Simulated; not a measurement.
# Polarisability and absorbance of two-dimensional BiP (model structure), part 2 of 2

Wanted: the polarisability per area and the absorbance of a BiP (model structure) sheet. The structure is a model built here, which may or may not match a known phase.

DFT, PBE, plane-wave PAW, default files, scalar-relativistic, independent-particle optical response without local fields.

So far: The structure; Relaxation.

## Step 3: Ground state and bands

First the ground state: is it a metal or has it a gap?

This step: DFT, PBE, plane-wave PAW, default files, scalar-relativistic, ground state.

The cell differs from the one that the last finished run ended in (c 29.123 → 18.030 Å).

The input, input.yaml:

```yaml
crystal:
  lattice:
    - [4.4797549983, 0.0, 0.0]
    - [0.0, 4.0116168989, 0.0]
    - [0.0, 0.0, 18.03]
  atoms:
    - { symbol: Bi, position: [0.6418962558, 0.5, 0.5839343609] }
    - { symbol: Bi, position: [0.4854463492, 0.5, 0.4160656391] }
    - { symbol: P, position: [0.0418589058, 0.0, 0.5606636287] }
    - { symbol: P, position: [0.0854836992, 0.0, 0.4393363713] }
kpoints:
  mp_grid: { grid: [6, 7, 1] }
  band_path:
    path:
      - [0.0, 0.0, 0.0]
      - [-0.5, 0.0, 0.0]
      - [-0.5, -0.5, 0.0]
      - [0.0, -0.5, 0.0]
      - [0.0, 0.0, 0.0]
      - [-0.5, -0.5, 0.0]
    npoints: 12
scf:
  occupations: { method: fermi_dirac, width: 0.05 }
  n_extra_bands: 8
hamiltonian:
  xc: pbe
  pseudopotentials: { kind: paw }
output:
  forces: true
  stress: true
  populations: true
  write_bands: true
```

The run is started by

```
dft run input.yaml --threads 4 --pin off --max-ram 8192MiB --backend cpu --events-out ev --progress --plain --runs-dir out
```

Numbers of over 12 decimals in the logs are rounded to 6 here.

The log of the run:

```text
[...]
Crystal: 4 atoms, lattice volume = 324.018 Å³
Basis set: ecut = 420 eV, 6315 PW (Γ), exchange–correlation on 60×54×250 points (8 copies of the dense FFT grid, shifted against one another)
Bands: 28, of which v1, the nominal top of the filled ones, is band 20 counted from 1 (19 counted from 0)
Symmetry: 4 space group operations
[...]
k-points: 16 of 42
[...]
SCF iter   1: F=—  HF=-26303.970187 eV  |F-HF|=—  |Δ(HF+E_count)|=         —  Δρ=1.65e-3  dr2=1.70e-2  ethr=1.77e-3  ⟨swp⟩=10.5  Hψ=2826  notcnv=0  defer=2
[...]
SCF iter   7: F=-26303.969490 eV  HF=-26303.969490 eV  |F-HF|=4.57e-9  |Δ(HF+E_count)|=   8.35e-8  Δρ=1.75e-6  dr2=1.07e-8  ethr=2.50e-10  ⟨swp⟩=13.1  Hψ=2383  notcnv=0
SCF 1 converged in 7 iterations: F = -26303.969490 eV  dr2 = 1.07e-8
[...]
NSCF: frozen V_eff on 61 k-points
SCF converged after 7 iterations
Free energy (F): -26303.969490 eV
[...]
Internal energy: -26303.967906 eV  (E = F + TS)
E sigma→0 (E₀):  -26303.968698 eV
Entropy (-TS):   -0.001584 eV (-0.396 meV/atom)
Fermi energy:    0.566155 eV
[...]
--- Forces (eV/Å), atoms counted from 1 ---
  atom   1  Bi    -0.00046985     0.00000000    -0.12431855
  atom   2  Bi     0.00046985     0.00000000     0.12431855
  atom   3  P      0.02029115     0.00000000    -0.01420864
  atom   4  P     -0.02029115     0.00000000     0.01420864
  max |Σ_I F_I| component: 1.39e-17 eV/Å
--- Stress (GPa, compression-positive) ---
        0.000140       0.000000       0.021238
        0.000000       0.203201       0.000000
        0.021238       0.000000      -0.201364
  P = ⅓ Tr σ = 0.0007 GPa (0.007 kbar)
--- Band table (eV; the first three rows and the last of 16) ---
  k-point 0: bands = [... 16 lower, -2.7628, -1.2456, -0.9023, -0.2986, 0.6821, 2.5642, 2.9374, 3.6558, ... 4 higher]
  k-point 1: bands = [... 16 lower, -2.6519, -1.0856, -1.0431, -0.4871, 0.8771, 2.5504, 2.9413, 3.5982, ... 4 higher]
  k-point 2: bands = [... 16 lower, -2.2700, -1.2368, -1.0342, -0.5120, 1.3951, 1.6094, 2.2285, 2.9933, ... 4 higher]
  k-point 15: bands = [... 16 lower, -3.4991, -2.8751, -1.8636, -0.9992, 2.2787, 2.8845, 3.8172, 4.0892, ... 4 higher]
--- Löwdin populations: 4 sites ---
  site symbol       q [e]
     0     Bi     14.7138
     1     Bi     14.7138
     2      P      5.1907
     3      P      5.1907
  spilling = 0.004779 (of n_electrons = 40.000000)
```

Wall time 3.9 s (4 threads of Intel Xeon Platinum 8488C (Sapphire Rapids), shared host); peak memory 0.77 GiB.

In the SCF lines HF is the Harris–Foulkes energy and dr2 the Hartree energy of the density residual, in eV; the loop may stop once dr2 is under the threshold and the program's other checks hold. Hψ counts applications of the Hamiltonian.

Read-outs, printed or worked out from the files:

| Quantity | Value |
| --- | --- |
| free energy | -26303.9695 eV |
| Fermi energy | 0.5662 eV |
| electrons | 40 |
| symmetry operations | 4 |
| gap on the path | 0.02995 eV |
| least direct gap on the path | 0.1653 eV |

The gap, 0.03 eV, is so small that the occupations stay smeared, and the carriers that the smearing makes get a Drude term. The cell is left with forces up to 0.12 eV/Å after its relaxation.

Electronic bands along the path, in eV, zero at the Fermi level; v1 is the highest filled band, c1 the lowest empty one:

| point | v4 | v3 | v2 | v1 | c1 | c2 | c3 | c4 |
| --- | --- | --- | --- | --- | --- | --- | --- | --- |
| Γ | -3.33 | -1.81 | -1.47 | -0.86 | 0.12 | 2.00 | 2.37 | 3.09 |
| halfway | -2.46 | -1.73 | -1.23 | -0.86 | 0.73 | 1.46 | 2.06 | 2.41 |
| X | -2.48 | -1.11 | -0.89 | -0.12 | 0.40 | 1.25 | 1.73 | 1.97 |
| halfway | -3.53 | -2.08 | -1.97 | -1.69 | 1.63 | 2.42 | 2.49 | 2.96 |
| S | -4.18 | -3.61 | -2.46 | -1.50 | 1.70 | 2.24 | 3.36 | 3.60 |
| halfway | -3.52 | -2.64 | -2.01 | -1.76 | 1.60 | 1.75 | 2.48 | 2.85 |
| Y | -2.66 | -1.81 | -1.28 | -1.04 | 0.78 | 0.78 | 1.02 | 1.53 |
| halfway | -2.95 | -1.67 | -1.64 | -1.16 | 0.68 | 1.27 | 1.89 | 2.80 |
| Γ | -3.33 | -1.81 | -1.47 | -0.86 | 0.12 | 2.00 | 2.37 | 3.09 |
| halfway | -3.13 | -2.27 | -1.49 | -0.65 | 0.88 | 1.20 | 2.19 | 2.97 |
| S | -4.18 | -3.61 | -2.46 | -1.50 | 1.70 | 2.24 | 3.36 | 3.60 |

## Step 4: Spectrum

The spectrum is a sum over vertical transitions between filled and empty bands at the fixed density, so many empty bands are needed.

This step: DFT, PBE, plane-wave PAW, default files, scalar-relativistic, independent-particle optical response without local fields.

input.yaml, the sections that differ from step 3:

```yaml
kpoints:
  mp_grid: { grid: [8, 9, 1] }
scf:
  occupations: { method: fermi_dirac, width: 0.05 }
output:
  optics:
    e_range: [0, 10]
    de: 0.05
    sigma: 0.15
    drude_damping: 0.05
    nscf_kmesh: { grid: [14, 16, 1] }
    bands: { spectra_wanted_up_to: 10 }
# crystal, hamiltonian: as in step 3
```

The log of the run:

```text
[...]
Crystal: 4 atoms, lattice volume = 324.018 Å³
Basis set: ecut = 420 eV, 6315 PW (Γ)
Bands: 24, of which v1, the nominal top of the filled ones, is band 20 counted from 1 (19 counted from 0)
Symmetry: 4 space group operations
[...]
k-points: 25 of 72
[...]
SCF iter   1: F=—  HF=-26303.962364 eV  |F-HF|=—  |Δ(HF+E_count)|=         —  Δρ=1.64e-3  dr2=1.61e-2  ethr=1.77e-3  ⟨swp⟩=9.1  Hψ=3515  notcnv=0
[...]
SCF iter  10: F=-26303.960822 eV  HF=-26303.960822 eV  |F-HF|=1.09e-11  |Δ(HF+E_count)|=  1.09e-11  Δρ=1.70e-8  dr2=1.02e-12  ethr=1.00e-12  ⟨swp⟩=5.4  Hψ=1907  notcnv=0
SCF 1 converged in 10 iterations: F = -26303.960822 eV  dr2 = 1.02e-12
[...]
WARN: output.optics: on 3 of the rows wanted, those up to 10.000 eV, the energy-loss function is not bounded in the bands left out, and is left empty along some axis. In full: what the bands over the 72 summed would add to eps1, eps2 and the energy-loss function is held between a lower and an upper bound (9 Lanczos steps). eps1, eps2 and their loss function (loss_summed_bands) are given on every row as the summed ban [...]
SCF converged after 10 iterations
Free energy (F): -26303.960822 eV
[...]
Internal energy: -26303.959041 eV  (E = F + TS)
E sigma→0 (E₀):  -26303.959931 eV
Entropy (-TS):   -0.001781 eV (-0.445 meV/atom)
Fermi energy:    0.585857 eV
[...]
--- Band table (eV; the first three rows and the last of 25) ---
  k-point 0: bands = [... 16 lower, -2.7688, -1.2487, -0.9078, -0.3017, 0.6790, 2.5580, 2.9322, 3.6513]
  k-point 1: bands = [... 16 lower, -2.7068, -1.1440, -1.0096, -0.4191, 0.7993, 2.6608, 2.9758, 3.4776]
  k-point 2: bands = [... 16 lower, -2.4703, -1.0873, -1.0366, -0.6215, 1.1285, 2.0269, 2.6158, 3.6705]
  k-point 24: bands = [... 16 lower, -3.5469, -2.9472, -1.8776, -0.9792, 2.2684, 2.8516, 3.8535, 4.1155]
```

It took 60 s on 4 threads; peak memory 2.4 GiB.

Numbers from this step:

| Item | Value |
| --- | --- |
| strongest absorbance peak | 2.621 eV |
| peak absorbance | 19.49 % |
| bands summed | 72 |
| spectra valid up to | 15.59 eV |
| program's estimate of the k-sum error in Im epsilon | 0.02 % |
| electrons in the f-sum | 24.63 |

The absorbance of the free sheet has structure finer than the step of the table below, so its rows give means over 0.25 eV, whole bins alone (the curve runs from 0.3 to 10 eV). Peaks (eV: height): E ∥ x 1.800: 19.4, 2.600: 19.5, 3.350: 18.7, 7.400: 10.4; E ∥ y 1.700: 21.9, 3.400: 16.7.

Absorbance of the free sheet against photon energy; means over each step:

| photon energy (eV) | E ∥ x (%) | E ∥ y (%) |
| --- | --- | --- |
| 0.50 | 1.20 | 2.78 |
| 0.75 | 0.825 | 1.57 |
| 1.00 | 2.93 | 2.38 |
| 1.25 | 6.95 | 6.55 |
| 1.50 | 13.6 | 17.6 |
| 1.75 | 18.7 | 21.6 |
| 2.00 | 16.0 | 20.2 |
| 2.25 | 16.3 | 18.7 |
| 2.50 | 18.9 | 18.7 |
| 2.75 | 18.0 | 16.3 |
| 3.00 | 14.4 | 13.7 |
| 3.25 | 16.8 | 15.3 |
| 3.50 | 16.7 | 16.1 |
| 3.75 | 12.8 | 16.1 |
| 4.00 | 12.1 | 13.8 |
| 4.25 | 12.0 | 10.5 |
| 4.50 | 11.5 | 8.80 |
| 4.75 | 10.0 | 7.97 |
| 5.00 | 7.06 | 7.51 |
| 5.25 | 5.95 | 9.00 |
| 5.50 | 5.25 | 7.34 |
| 5.75 | 5.94 | 6.62 |
| 6.00 | 6.37 | 6.46 |
| 6.25 | 6.64 | 7.23 |
| 6.50 | 5.80 | 6.73 |
| 6.75 | 5.40 | 6.38 |
| 7.00 | 6.02 | 5.96 |
| 7.25 | 9.05 | 6.61 |
| 7.50 | 10.1 | 7.26 |
| 7.75 | 8.74 | 7.17 |
| 8.00 | 8.21 | 6.37 |
| 8.25 | 7.12 | 6.04 |
| 8.50 | 5.33 | 5.66 |
| 8.75 | 4.74 | 4.35 |
| 9.00 | 4.88 | 3.59 |
| 9.25 | 4.68 | 3.48 |
| 9.50 | 4.00 | 3.26 |
| 9.75 | 4.17 | 3.18 |

Im polarisability per area against photon energy; read off at these points:

| photon energy (eV) | E ∥ x (Å) | E ∥ y (Å) |
| --- | --- | --- |
| 0.500 | 3.28 | 8.54 |
| 0.750 | 1.48 | 3.22 |
| 1.000 | 4.73 | 3.67 |
| 1.250 | 9.06 | 7.94 |
| 1.500 | 16.7 | 24.0 |
| 1.650 | 20.8 | 27.3 |
| 1.750 | 21.8 | 25.4 |
| 2.000 | 14.8 | 20.3 |
| 2.250 | 13.9 | 16.2 |
| 2.350 | 15.0 | 15.3 |
| 2.500 | 14.7 | 14.8 |
| 2.750 | 12.9 | 11.1 |
| 3.000 | 8.63 | 8.19 |
| 3.250 | 9.98 | 8.85 |
| 3.350 | 10.9 | 9.38 |
| 3.500 | 9.17 | 8.71 |
| 3.750 | 6.08 | 8.33 |
| 4.000 | 5.49 | 6.25 |
| 4.250 | 5.02 | 4.34 |
| 4.500 | 4.60 | 3.37 |
| 4.750 | 3.82 | 2.89 |
| 5.000 | 2.32 | 2.50 |
| 5.250 | 1.91 | 3.10 |
| 5.500 | 1.56 | 2.17 |
| 5.750 | 1.74 | 1.96 |
| 6.000 | 1.77 | 1.76 |
| 6.250 | 1.83 | 2.02 |
| 6.500 | 1.45 | 1.73 |
| 6.750 | 1.33 | 1.59 |
| 7.000 | 1.41 | 1.40 |
| 7.250 | 2.21 | 1.56 |
| 7.500 | 2.38 | 1.65 |
| 7.750 | 1.92 | 1.57 |
| 8.000 | 1.79 | 1.33 |
| 8.250 | 1.48 | 1.23 |
| 8.500 | 1.01 | 1.13 |
| 8.750 | 0.895 | 0.809 |
| 9.000 | 0.899 | 0.643 |
| 9.250 | 0.846 | 0.618 |
| 9.500 | 0.670 | 0.555 |
| 9.750 | 0.716 | 0.532 |
| 10.000 | 0.630 | 0.487 |

Table of Re polarisability per area by photon energy:

| photon energy (eV) | E ∥ x (Å) | E ∥ y (Å) |
| --- | --- | --- |
| 0.50 | 6.45 | 6.17 |
| 0.75 | 13.0 | 12.8 |
| 1.00 | 17.1 | 17.3 |
| 1.25 | 18.8 | 23.7 |
| 1.50 | 16.9 | 21.7 |
| 1.75 | 7.88 | 6.37 |
| 2.00 | 0.507 | -0.0510 |
| 2.25 | 4.06 | -1.34 |
| 2.50 | 0.673 | -2.52 |
| 2.75 | -3.51 | -5.14 |
| 3.00 | -2.99 | -3.49 |
| 3.25 | -1.01 | -1.87 |
| 3.50 | -5.08 | -3.76 |
| 3.75 | -4.78 | -3.88 |
| 4.00 | -3.60 | -5.77 |
| 4.25 | -3.55 | -5.21 |
| 4.50 | -3.93 | -4.26 |
| 4.75 | -4.22 | -3.65 |
| 5.00 | -3.84 | -2.89 |
| 5.25 | -3.05 | -2.63 |
| 5.50 | -2.44 | -3.12 |
| 5.75 | -1.81 | -2.49 |
| 6.00 | -1.83 | -2.15 |
| 6.25 | -1.69 | -2.04 |
| 6.50 | -1.70 | -2.08 |
| 6.75 | -1.38 | -1.94 |
| 7.00 | -0.805 | -1.77 |
| 7.25 | -0.636 | -1.52 |
| 7.50 | -1.49 | -1.57 |
| 7.75 | -1.77 | -1.80 |
| 8.00 | -1.80 | -1.83 |
| 8.25 | -1.96 | -1.73 |
| 8.50 | -1.88 | -1.84 |
| 8.75 | -1.59 | -1.79 |
| 9.00 | -1.43 | -1.58 |
| 9.25 | -1.48 | -1.44 |
| 9.50 | -1.33 | -1.34 |
| 9.75 | -1.26 | -1.24 |
| 10.00 | -1.19 | -1.17 |

## Step 5: Results

| Item | Value |
| --- | --- |
| gap on the path | 0.0300 eV |
| least direct gap on the path | 0.165 eV |
| strongest absorbance peak | 2.62 eV |
| peak absorbance | 19.5 % |

**Reading.** At this level (PBE, independent particles) the BiP sheet is metallic or nearly so and absorbs 16.4 % of green light at normal incidence (E ∥ x). In the base run the highest peak of the absorbance, the carriers’ rise at the lowest energies apart, is 19.5 % of normally incident light, at 2.62 eV (E ∥ x, up to 10 eV). The carriers' damping of 0.05 eV is typed, not computed; it shapes the response at the lowest energies. Spin-orbit coupling is left out although heavy atoms are present. In the base run the cell is 18.0 Å high, and the in-plane polarisability is (ε − 1) times that height over 4π; a run in another cell uses its own height. The bands touch at points that the ground state's mesh misses, so this is a semimetal, and its carriers come from the smearing. The Fermi-Dirac width of 0.05 eV acts as an electron temperature of 580 K in the carriers' term.

[Logs are printed without paths, hosts, clocks, repeated set-up lines and the standing remarks that a program may print on its own settings, such as how far it seeks lower states.]

[Hosts, paths, dates, database ids (printed as entryN), source tags and the programs' standing remarks are cut or masked in the printed files.]
